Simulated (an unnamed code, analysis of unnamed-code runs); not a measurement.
# CaZn2P2 (P-3m1), nudged elastic band: V_P hop (4.2 Å) (q = +3), part 3 of 4

How high is the barrier when P changes place in CaZn2P2 (P-3m1)? The case: V_P hop (4.2 Å), charge +3, in a cell of 40 host atoms with 1 P taken out.

unnamed code; plane-wave PAW DFT, LDA; nudged elastic band between two relaxed defect structures at fixed charge in a uniform background.

So far: The starting structure; Relaxation of the start point, charge +3; Relaxation of the end point, charge +3.

## Step 4: Nudged elastic band, charge +3

5 movable images are laid between the ends on a pair-potential path, which keeps atoms from colliding in the first guess. Each image feels the true force across the path and a spring force along it. The highest image is set to climb to the top of the path.

This step: plane-wave PAW DFT, LDA; nudged elastic band between two relaxed defect structures at fixed charge in a uniform background.

File qp3.neb/input.yaml:

```yaml
crystal:
  lattice:
    - [7.88024454, 6.0e-08, 0.0]
    - [-3.94012232, 6.82449193, 0.0]
    - [0.0, 0.0, 13.28416606]
  atoms:
    - { symbol: Ca, position: [0.00012674, 8.836e-05, 0.006815] }
    - { symbol: Zn, position: [0.16788263, 0.33538066, 0.31193514] }
    - { symbol: Zn, position: [0.33218647, 0.16603592, 0.1875817] }
    - { symbol: P, position: [0.33494602, 0.16752569, 0.37047749] }
    - { symbol: P, position: [0.17039598, 0.34047469, 0.1275742] }
    - { symbol: Ca, position: [0.00013723, 8.353e-05, 0.49465157] }
    - { symbol: Zn, position: [0.16659325, 0.33263912, 0.80837727] }
    - { symbol: Zn, position: [0.3303347, 0.1652258, 0.68897773] }
    - { symbol: P, position: [0.32929895, 0.16490463, 0.87343361] }
    - { symbol: P, position: [0.16710351, 0.3340441, 0.62239217] }
    - { symbol: Ca, position: [0.00402487, 0.50224433, 0.00117013] }
    - { symbol: Zn, position: [0.16782881, 0.83252108, 0.31197083] }
    - { symbol: Zn, position: [0.33348568, 0.66671049, 0.19975373] }
    - { symbol: P, position: [0.17062638, 0.8301354, 0.12760116] }
    - { symbol: Ca, position: [-0.01091671, 0.49454001, 0.50604394] }
    - { symbol: Zn, position: [0.16646531, 0.83477634, 0.80830714] }
    - { symbol: Zn, position: [0.33334285, 0.66668364, 0.68588532] }
    - { symbol: P, position: [0.33394563, 0.66741696, 0.86742797] }
    - { symbol: P, position: [0.16730172, 0.83304219, 0.62225532] }
    - { symbol: Ca, position: [0.49857348, -0.00308039, 0.00124209] }
    - { symbol: Zn, position: [0.66704831, 0.33362135, 0.3074024] }
    - { symbol: Zn, position: [0.83408752, 0.16606858, 0.18747388] }
    - { symbol: P, position: [0.83289881, 0.16752269, 0.37043902] }
    - { symbol: P, position: [0.667164, 0.33400072, 0.11981387] }
    - { symbol: Ca, position: [0.50583033, 0.01134688, 0.50599795] }
    - { symbol: Zn, position: [0.66715736, 0.33389886, 0.81800221] }
    - { symbol: Zn, position: [0.83481573, 0.16529202, 0.68900094] }
    - { symbol: P, position: [0.83590602, 0.16499872, 0.87340644] }
    - { symbol: P, position: [0.66674493, 0.33344072, 0.63156589] }
    - { symbol: Ca, position: [0.49848949, 0.50220049, 0.00114472] }
    - { symbol: Zn, position: [0.66540325, 0.83270676, 0.31186249] }
    - { symbol: Zn, position: [0.83417903, 0.66813274, 0.1875397] }
    - { symbol: P, position: [0.83280456, 0.66533692, 0.37053901] }
    - { symbol: P, position: [0.65974698, 0.83009189, 0.12750794] }
    - { symbol: Ca, position: [0.50566421, 0.49462452, 0.50602071] }
    - { symbol: Zn, position: [0.66897801, 0.83486194, 0.80826139] }
    - { symbol: Zn, position: [0.83490108, 0.66977418, 0.6888839] }
    - { symbol: P, position: [0.83573356, 0.67111255, 0.87328136] }
    - { symbol: P, position: [0.66595121, 0.83306113, 0.62225755] }
total_charge: 3
basis:
  ecutwfc: 420
  xc_grid: 2
hamiltonian:
  xc: lda
kpoints:
  mp_grid: { grid: [1, 1, 1] }
scf:
  occupations: { method: fermi_dirac, width: 0.01 }
  max_iter: 60
output:
  forces: true
neb:
  images: 5
  f_tol: 0.05
  climbing: true
  initial_path: idpp
  max_iterations: 45
  order_check: false
  final_atoms:
    - { symbol: Ca, position: [-0.00332646, -0.00138232, -0.00172864] }
    - { symbol: Zn, position: [0.16541751, 0.33493526, 0.31082803] }
[... 3 atom lines left out ...]
    - { symbol: Ca, position: [0.01114113, 0.00581663, 0.4937308] }
[... 3 atom lines left out ...]
    - { symbol: P, position: [0.16766851, 0.3334314, 0.6290856] }
[... 4 atom lines left out ...]
    - { symbol: Ca, position: [0.00032867, 0.50061301, 0.5043936] }
[... 1 atom line left out ...]
    - { symbol: Zn, position: [0.33509442, 0.66833171, 0.68777674] }
[... 1 atom line left out ...]
    - { symbol: P, position: [0.16724978, 0.83492541, 0.62912894] }
[... 3 atom lines left out ...]
    - { symbol: P, position: [0.83310817, 0.16633282, 0.37721148] }
[... 1 atom line left out ...]
    - { symbol: Ca, position: [0.49479606, 0.00562794, 0.49374909] }
[... 5 atom lines left out ...]
    - { symbol: Zn, position: [0.66704616, 0.83375399, 0.3130558] }
[... 1 atom line left out ...]
    - { symbol: P, position: [0.83298819, 0.66767687, 0.37720295] }
[... 1 atom line left out ...]
    - { symbol: Ca, position: [0.49455248, 0.48886827, 0.49360379] }
[... 3 atom lines left out ...]
    - { symbol: P, position: [0.33473191, 0.66748958, 0.37718089] }
```

Command:

```console
> dft run input.yaml --threads 4 --pin off --max-ram 7536MiB --backend cpu --events-out ev --progress --plain --runs-dir out
```

Numbers of over 12 decimals in the logs are rounded to 6 here.

What it wrote:

```text
[...]
Warning: neb: disabling space-group detection — the band's intermediate images generally break the endpoint symmetry, so no spatial operation reduces the k-mesh or symmetrises the density, except that a semilocal band can use its path's symmetry ahead of [...]
[...]
parallel-image band execution: 4 concurrent image workers
NEB image 0
Crystal: 39 atoms, lattice volume = 714.405 Å³
Basis set: ecut = 420 eV, 13959 PW (Γ), exchange–correlation on 108×108×180 points (8 copies of the dense FFT grid, shifted against one another)
Bands: 211, of which v1, the nominal top of the filled ones, is band 172 counted from 1 (171 counted from 0)
Symmetry: 1 space group operations
k-points: 1
[...]
SCF iter   1: F=—  HF=-77053.754701 eV  |F-HF|=—  |Δ(HF+E_count)|=         —  Δρ=3.39e-2  dr2=7.08e0  ethr=1.77e-3  ⟨swp⟩=9.0  Hψ=1042  notcnv=0  defer=28
[...]
SCF iter  16: F=-77051.441837 eV  HF=-77051.441837 eV  |F-HF|=5.15e-8  |Δ(HF+E_count)|=   8.32e-8  Δρ=2.12e-6  dr2=5.49e-8  ethr=2.91e-11  ⟨swp⟩=4.0  Hψ=688  notcnv=0
SCF 1 converged in 16 iterations: F = -77051.441837 eV  dr2 = 5.49e-8
[...]
NSCF: frozen V_eff on 1 k-points
NEB image 6
SCF iter   1: F=—  HF=-77053.756106 eV  |F-HF|=—  |Δ(HF+E_count)|=         —  Δρ=3.39e-2  dr2=7.09e0  ethr=1.77e-3  ⟨swp⟩=9.0  Hψ=1042  notcnv=0  defer=28
[...]
SCF iter  16: F=-77051.441558 eV  HF=-77051.441558 eV  |F-HF|=4.32e-8  |Δ(HF+E_count)|=   4.15e-8  Δρ=1.88e-6  dr2=5.00e-8  ethr=2.91e-11  ⟨swp⟩=4.0  Hψ=671  notcnv=0
SCF 2 converged in 16 iterations: F = -77051.441558 eV  dr2 = 5.00e-8
[...]
NEB end point (image 0): max|allowed force component| = 1.371e-2 eV/Å (the criterion of neb.relax_end_points is 1.000e-2)
NEB end point (image 6): max|allowed force component| = 1.984e-2 eV/Å (the criterion of neb.relax_end_points is 1.000e-2)
NEB image 1
SCF iter   1: F=—  HF=-77053.010597 eV  |F-HF|=—  |Δ(HF+E_count)|=         —  Δρ=3.39e-2  dr2=7.27e0  ethr=1.77e-3  ⟨swp⟩=9.0  Hψ=1050  notcnv=0  defer=27
[...]
SCF iter  15: F=-77050.683416 eV  HF=-77050.683416 eV  |F-HF|=5.42e-8  |Δ(HF+E_count)|=   9.23e-9  Δρ=1.06e-6  dr2=5.35e-8  ethr=2.91e-11  ⟨swp⟩=4.0  Hψ=576  notcnv=0
SCF 3 converged in 15 iterations: F = -77050.683416 eV  dr2 = 5.35e-8
NEB image 2
SCF iter   1: F=—  HF=-77052.083040 eV  |F-HF|=—  |Δ(HF+E_count)|=         —  Δρ=3.54e-2  dr2=1.14e1  ethr=1.77e-3  ⟨swp⟩=10.0  Hψ=1101  notcnv=0  defer=24
[...]
SCF iter  12: F=-77049.349014 eV  HF=-77049.349014 eV  |F-HF|=3.98e-8  |Δ(HF+E_count)|=   3.32e-9  Δρ=2.53e-6  dr2=3.25e-8  ethr=2.91e-11  ⟨swp⟩=4.0  Hψ=677  notcnv=0
SCF 4 converged in 12 iterations: F = -77049.349014 eV  dr2 = 3.25e-8
NEB image 3
SCF iter   1: F=—  HF=-77051.662797 eV  |F-HF|=—  |Δ(HF+E_count)|=         —  Δρ=3.76e-2  dr2=1.87e1  ethr=1.77e-3  ⟨swp⟩=10.0  Hψ=1102  notcnv=0  defer=25
[...]
SCF iter  13: F=-77048.633512 eV  HF=-77048.633512 eV  |F-HF|=2.37e-8  |Δ(HF+E_count)|=   3.49e-9  Δρ=1.93e-6  dr2=3.12e-8  ethr=2.91e-11  ⟨swp⟩=4.0  Hψ=678  notcnv=0
SCF 5 converged in 13 iterations: F = -77048.633512 eV  dr2 = 3.12e-8
NEB image 4
SCF iter   1: F=—  HF=-77052.134061 eV  |F-HF|=—  |Δ(HF+E_count)|=         —  Δρ=3.55e-2  dr2=1.13e1  ethr=1.77e-3  ⟨swp⟩=10.0  Hψ=1101  notcnv=0  defer=25
[...]
SCF iter  15: F=-77049.444061 eV  HF=-77049.444061 eV  |F-HF|=3.76e-8  |Δ(HF+E_count)|=   2.36e-8  Δρ=1.42e-6  dr2=4.70e-8  ethr=2.91e-11  ⟨swp⟩=4.0  Hψ=667  notcnv=0
SCF 6 converged in 15 iterations: F = -77049.444061 eV  dr2 = 4.70e-8
NEB image 5
SCF iter   1: F=—  HF=-77053.042632 eV  |F-HF|=—  |Δ(HF+E_count)|=         —  Δρ=3.38e-2  dr2=7.23e0  ethr=1.77e-3  ⟨swp⟩=9.0  Hψ=1040  notcnv=0  defer=29
[...]
SCF iter  17: F=-77050.725422 eV  HF=-77050.725422 eV  |F-HF|=3.47e-8  |Δ(HF+E_count)|=   9.69e-9  Δρ=1.79e-6  dr2=3.52e-8  ethr=2.91e-11  ⟨swp⟩=4.0  Hψ=671  notcnv=0
SCF 7 converged in 17 iterations: F = -77050.725422 eV  dr2 = 3.52e-8
NEB iter   1: max|band force component| = 2.698e0 eV/Å  barrier→ = 2.8083 eV  barrier← = 2.8080 eV  Δτ_max = 0.1991 Å  (104 SCF iters)
NEB image 1
[...]
iter 1 solved again at ethr=3.06e-4 eV; its pass at ethr=3.10e-3 eV (dr2=1.05e0 eV) is discarded
[...]
SCF iter  14: F=-77050.964080 eV  HF=-77050.964080 eV  |F-HF|=6.38e-8  |Δ(HF+E_count)|=   1.66e-8  Δρ=2.04e-6  dr2=6.06e-8  ethr=2.91e-11  ⟨swp⟩=4.0  Hψ=679  notcnv=0
SCF 8 converged in 14 iterations: F = -77050.964080 eV  dr2 = 6.06e-8
NEB image 2
[...]
SCF iter  10: F=-77050.033952 eV  HF=-77050.033952 eV  |F-HF|=1.65e-8  |Δ(HF+E_count)|=   1.06e-7  Δρ=2.31e-6  dr2=5.19e-8  ethr=2.91e-11  ⟨swp⟩=3.0  Hψ=833  notcnv=0
SCF 9 converged in 10 iterations: F = -77050.033952 eV  dr2 = 5.19e-8
NEB image 3
[...]
SCF iter  11: F=-77049.417341 eV  HF=-77049.417341 eV  |F-HF|=5.94e-8  |Δ(HF+E_count)|=   1.08e-7  Δρ=2.96e-6  dr2=8.47e-8  ethr=2.91e-11  ⟨swp⟩=3.0  Hψ=832  notcnv=0
SCF 10 converged in 11 iterations: F = -77049.417341 eV  dr2 = 8.47e-8
NEB image 4
[...]
SCF iter  14: F=-77050.039022 eV  HF=-77050.039022 eV  |F-HF|=2.22e-8  |Δ(HF+E_count)|=   8.95e-9  Δρ=1.20e-6  dr2=2.66e-8  ethr=2.91e-11  ⟨swp⟩=4.0  Hψ=550  notcnv=0
SCF 11 converged in 14 iterations: F = -77050.039022 eV  dr2 = 2.66e-8
NEB image 5
[...]
SCF iter  15: F=-77050.971720 eV  HF=-77050.971720 eV  |F-HF|=3.35e-8  |Δ(HF+E_count)|=   8.45e-9  Δρ=1.44e-6  dr2=3.83e-8  ethr=2.91e-11  ⟨swp⟩=4.0  Hψ=646  notcnv=0
SCF 12 converged in 15 iterations: F = -77050.971720 eV  dr2 = 3.83e-8
NEB iter   2: max|band force component| = 5.810e-1 eV/Å  barrier→ = 2.0245 eV  barrier← = 2.0242 eV  Δτ_max = 0.1348 Å  (64 SCF iters)
NEB image 1
[...]
SCF iter  14: F=-77051.060880 eV  HF=-77051.060880 eV  |F-HF|=3.59e-8  |Δ(HF+E_count)|=   3.11e-8  Δρ=1.31e-6  dr2=4.06e-8  ethr=2.91e-11  ⟨swp⟩=4.0  Hψ=655  notcnv=0
SCF 13 converged in 14 iterations: F = -77051.060880 eV  dr2 = 4.06e-8
NEB image 2
[...]
SCF iter  14: F=-77050.164473 eV  HF=-77050.164473 eV  |F-HF|=4.99e-8  |Δ(HF+E_count)|=   2.10e-8  Δρ=1.69e-6  dr2=5.01e-8  ethr=2.91e-11  ⟨swp⟩=4.0  Hψ=654  notcnv=0
SCF 14 converged in 14 iterations: F = -77050.164473 eV  dr2 = 5.01e-8
NEB image 3
[...]
SCF iter  14: F=-77049.573208 eV  HF=-77049.573208 eV  |F-HF|=6.07e-8  |Δ(HF+E_count)|=   2.18e-8  Δρ=1.83e-6  dr2=6.92e-8  ethr=2.91e-11  ⟨swp⟩=4.0  Hψ=632  notcnv=0
SCF 15 converged in 14 iterations: F = -77049.573208 eV  dr2 = 6.92e-8
NEB image 4
[...]
SCF iter  14: F=-77050.236937 eV  HF=-77050.236937 eV  |F-HF|=2.74e-8  |Δ(HF+E_count)|=   2.78e-8  Δρ=1.46e-6  dr2=3.32e-8  ethr=2.91e-11  ⟨swp⟩=3.0  Hψ=770  notcnv=0
SCF 16 converged in 14 iterations: F = -77050.236937 eV  dr2 = 3.32e-8
NEB image 5
[...]
SCF iter  14: F=-77051.099832 eV  HF=-77051.099832 eV  |F-HF|=5.10e-8  |Δ(HF+E_count)|=   1.58e-8  Δρ=2.14e-6  dr2=5.16e-8  ethr=2.91e-11  ⟨swp⟩=4.0  Hψ=655  notcnv=0
SCF 17 converged in 14 iterations: F = -77051.099832 eV  dr2 = 5.16e-8
NEB iter   3: max|band force component| = 2.489e-1 eV/Å  barrier→ = 1.8686 eV  barrier← = 1.8684 eV  CI = image 3  Δτ_max = 0.1754 Å  (70 SCF iters)
[... from here on, the SCF cycles and remarks between the steps are left out ...]
NEB iter   4: max|band force component| = 3.230e-1 eV/Å  barrier→ = 1.7707 eV  barrier← = 1.7705 eV  CI = image 3  Δτ_max = 0.0773 Å  (56 SCF iters)
NEB iter   5: max|band force component| = 2.052e-1 eV/Å  barrier→ = 1.7158 eV  barrier← = 1.7155 eV  CI = image 3  Δτ_max = 0.0888 Å  (47 SCF iters)
NEB iter   6: max|band force component| = 3.020e-1 eV/Å  barrier→ = 1.6923 eV  barrier← = 1.6921 eV  CI = image 3  Δτ_max = 0.0445 Å  (44 SCF iters)
NEB iter   7: max|band force component| = 8.819e-2 eV/Å  barrier→ = 1.6725 eV  barrier← = 1.6722 eV  CI = image 3  Δτ_max = 0.0352 Å  (39 SCF iters)
NEB iter   8: max|band force component| = 7.681e-2 eV/Å  barrier→ = 1.6642 eV  barrier← = 1.6639 eV  CI = image 3  Δτ_max = 0.0880 Å  (35 SCF iters)
NEB iter   9: max|band force component| = 7.023e-2 eV/Å  barrier→ = 1.6551 eV  barrier← = 1.6548 eV  CI = image 3  Δτ_max = 0.0190 Å  (36 SCF iters)
NEB iter  10: max|band force component| = 3.437e-2 eV/Å  barrier→ = 1.6522 eV  barrier← = 1.6520 eV  CI = image 3  Δτ_max = 0.0085 Å  (34 SCF iters)
NEB image 3
[...]
SCF iter   6: F=-77049.791059 eV  HF=-77049.791059 eV  |F-HF|=1.71e-8  |Δ(HF+E_count)|=   2.44e-7  Δρ=3.21e-6  dr2=7.62e-8  ethr=2.91e-11  ⟨swp⟩=5.0  Hψ=717  notcnv=0
SCF 53 converged in 6 iterations: F = -77049.791059 eV  dr2 = 7.62e-8
NEB image 1
[...]
NEB image 2
[...]
NEB image 4
[...]
NEB image 5
[...]
NEB image 3
[...]
the band table was solved once a step of the walk had ended and its energy, with any forces and stress, was formed, with the checks that follow a solve (754 applications of the Hamiltonian). They found nothing against the state; [...]
NEB iter  11: max|band force component| = 3.524e-2 eV/Å  barrier→ = 1.6508 eV  barrier← = 1.6505 eV  CI = image 3  Δτ_max = 0.0000 Å  (6 SCF iters)
SCF converged after 6 iterations
Free energy (F): -77049.791059 eV
[...]
Internal energy: -77049.791039 eV  (E = F + TS)
E sigma→0 (E₀):  -77049.791049 eV
Entropy (-TS):   -0.000020 eV (-0.001 meV/atom)
Fermi energy:    8.555201 eV
[...]
--- Forces (eV/Å), atoms counted from 1 ---
  atom   1  Ca     0.00123181     0.00056945    -0.00360823
  atom   2  Zn     0.00334366    -0.00682079    -0.00660134
  [... 3 atoms left out ...]
  atom   6  Ca     0.00496560     0.00342770     0.00522485
  [... 3 atoms left out ...]
  atom  10  P     -0.00151485    -0.00864245    -0.00407895
  [... 6 atoms left out ...]
  atom  17  Zn    -0.00451106    -0.00197568     0.00994724
  [... 1 atom left out ...]
  atom  19  P      0.00909744    -0.00469798    -0.00100607
  [... 3 atoms left out ...]
  atom  23  P      0.00078754     0.00740801     0.00274835
  [... 1 atom left out ...]
  atom  25  Ca    -0.00645782    -0.01200985     0.01537051
  [... 5 atoms left out ...]
  atom  31  Zn    -0.00122999     0.00431161    -0.00467194
  [... 1 atom left out ...]
  atom  33  P     -0.00078117     0.00206082     0.00428437
  [... 1 atom left out ...]
  atom  35  Ca     0.00331506     0.01077373    -0.01134383
  [... 3 atoms left out ...]
  atom  39  P      0.00139928     0.00154631    -0.00374179
  max |Σ_I F_I| component: 1.48e-5 eV/Å
--- Band table (eV) ---
[...]
this run last wrote the band of iteration 11 to <dir>; this run last wrote the band within `neb.f_tol` of iteration 10 to <dir>
--- NEB band (7 images, 11 band iterations, 535 SCF iterations) ---
  forward barrier  = 1.650778 eV
  backward barrier = 1.650500 eV
  lagrangian_above_aufbau_ev (what the smearing adds, to first order; not taken off the barriers): saddle image -0.000002 eV, end points -0.026180 and -0.024588 eV
  climbing image's point = of an order that was not read
  energies are F+E_penalty+E_count in eV, relative to image 0
  image     s (Å)  Δ vs image 0  max|band force component| (eV/Å)
      0    0.0000      0.000000                                 —
      1    0.8564      0.301869                          2.222e-2
      2    1.7129      1.109287                          3.524e-2
  *   3    2.5725      1.650778                          1.526e-2
      4    3.4347      1.105816                          3.169e-2
      5    4.2948      0.298938                          2.199e-2
      6    5.1549      0.000279                                 —
  climbing-image geometry (image 3):
  cell:  # Å, volume = 714.4047 Å³
    - [7.88024454, 6.0e-8, 0.0]
    - [-3.94012232, 6.82449193, 0.0]
    - [0.0, 0.0, 13.28416606]
  atoms:
    - { symbol: Ca, position: [-0.006574, -0.010223, 0.007838] }
    - { symbol: Zn, position: [0.168697, 0.337656, 0.299112] }
    - { symbol: Zn, position: [0.335625, 0.165650, 0.171625] }
    - { symbol: P, position: [0.310166, 0.148819, 0.351746] }
    - { symbol: P, position: [0.167472, 0.341358, 0.113744] }
    - { symbol: Ca, position: [-0.029396, -0.015138, 0.490285] }
    - { symbol: Zn, position: [0.163520, 0.330684, 0.818715] }
    - { symbol: Zn, position: [0.338578, 0.170677, 0.703030] }
    - { symbol: P, position: [0.326052, 0.157333, 0.885924] }
    - { symbol: P, position: [0.147863, 0.305375, 0.636747] }
    - { symbol: Ca, position: [0.007148, 0.510925, -0.008263] }
    - { symbol: Zn, position: [0.146421, 0.813667, 0.309744] }
    - { symbol: Zn, position: [0.327268, 0.659880, 0.195335] }
    - { symbol: P, position: [0.168723, 0.825854, 0.129740] }
    - { symbol: Ca, position: [0.029483, 0.515562, 0.509284] }
    - { symbol: Zn, position: [0.168420, 0.835288, 0.807561] }
    - { symbol: Zn, position: [0.358250, 0.681663, 0.672960] }
    - { symbol: P, position: [0.343842, 0.671293, 0.855814] }
    - { symbol: P, position: [0.188048, 0.861106, 0.621608] }
    - { symbol: Ca, position: [0.497106, -0.011051, 0.000970] }
    - { symbol: Zn, position: [0.661753, 0.329879, 0.296508] }
    - { symbol: Zn, position: [0.836972, 0.169909, 0.180798] }
    - { symbol: P, position: [0.852382, 0.195007, 0.362829] }
    - { symbol: P, position: [0.674600, 0.343337, 0.113680] }
    - { symbol: Ca, position: [0.535995, 0.082604, 0.488994] }
    - { symbol: Zn, position: [0.664836, 0.334986, 0.827888] }
    - { symbol: Zn, position: [0.831558, 0.162985, 0.700537] }
    - { symbol: P, position: [0.833005, 0.159283, 0.885873] }
    - { symbol: P, position: [0.690188, 0.351826, 0.647686] }
    - { symbol: Ca, position: [0.503456, 0.511687, -0.001310] }
    - { symbol: Zn, position: [0.642180, 0.818703, 0.326572] }
    - { symbol: Zn, position: [0.832259, 0.665325, 0.191870] }
    - { symbol: P, position: [0.812166, 0.639496, 0.377881] }
    - { symbol: P, position: [0.656682, 0.829319, 0.143762] }
    - { symbol: Ca, position: [0.464343, 0.418139, 0.510375] }
    - { symbol: Zn, position: [0.673207, 0.840678, 0.804204] }
    - { symbol: Zn, position: [0.853944, 0.686872, 0.689905] }
    - { symbol: P, position: [0.831799, 0.674783, 0.869869] }
    - { symbol: P, position: [0.499883, 0.750277, 0.499893] }
```

Wall time 4.7 min (4 threads of Arm Neoverse V2, shared host); peak memory 2.3 GiB.

In the SCF lines HF is the Harris–Foulkes energy and dr2 the Hartree energy of the density residual, in eV; the loop may stop once dr2 is under the threshold and the program's other checks hold. Hψ counts applications of the Hamiltonian.

The path, image by image:

```csv
image,path (Å),energy (eV),"P39: x, y, z (Å)"
0,0.000,0.0000,"1.965, 5.685, 8.266"
1,0.856,0.3019,"1.799, 5.581, 7.788"
2,1.713,1.1093,"1.485, 5.380, 7.183"
3,2.572,1.6508,"0.983, 5.120, 6.641"
4,3.435,1.1058,"0.476, 4.858, 6.099"
5,4.295,0.2989,"0.167, 4.659, 5.491"
6,5.155,0.0003,"0.008, 4.555, 5.011"
```

This step gave:

| Property | Result |
| --- | --- |
| free energy | -77049.7911 eV |
| barrier forward | 1.651 eV |
| barrier backward | 1.650 eV |
| end less start | 2.79e-4 eV |
| hop length | 3.963 Å |

Track of the atom that was set to move:

```csv
image,x (Å),y (Å),z (Å),nearest neighbour,distance (Å)
0,1.965,5.685,8.266,Zn,2.422
1,1.799,5.581,7.788,Zn,2.381
2,1.485,5.38,7.183,Zn,2.369
3,0.983,5.12,6.641,Ca,2.493
4,0.476,4.858,6.099,Zn,2.378
5,0.167,4.659,5.491,Zn,2.383
6,0.008,4.555,5.011,Zn,2.423
```

The band met its tolerance of 0.05 eV/Å after 11 iterations, with image 3 on top (the start counts as 0). P39, which moves farthest between the ends, has 4 Zn at 2.42 to 2.47 Å and 2 Ca at 2.78 Å nearest at the start and 2 Ca at 2.49 Å and 2 Zn at 2.49 Å at the top.

(Continued in part 4 of 4.)

[Logs are printed without paths, hosts, clocks, repeated set-up lines and the standing remarks that a program may print on its own settings, such as how far it seeks lower states.]

[Hosts, paths, dates, database ids (printed as entryN), source tags and the programs' standing remarks are cut or masked in the printed files.]
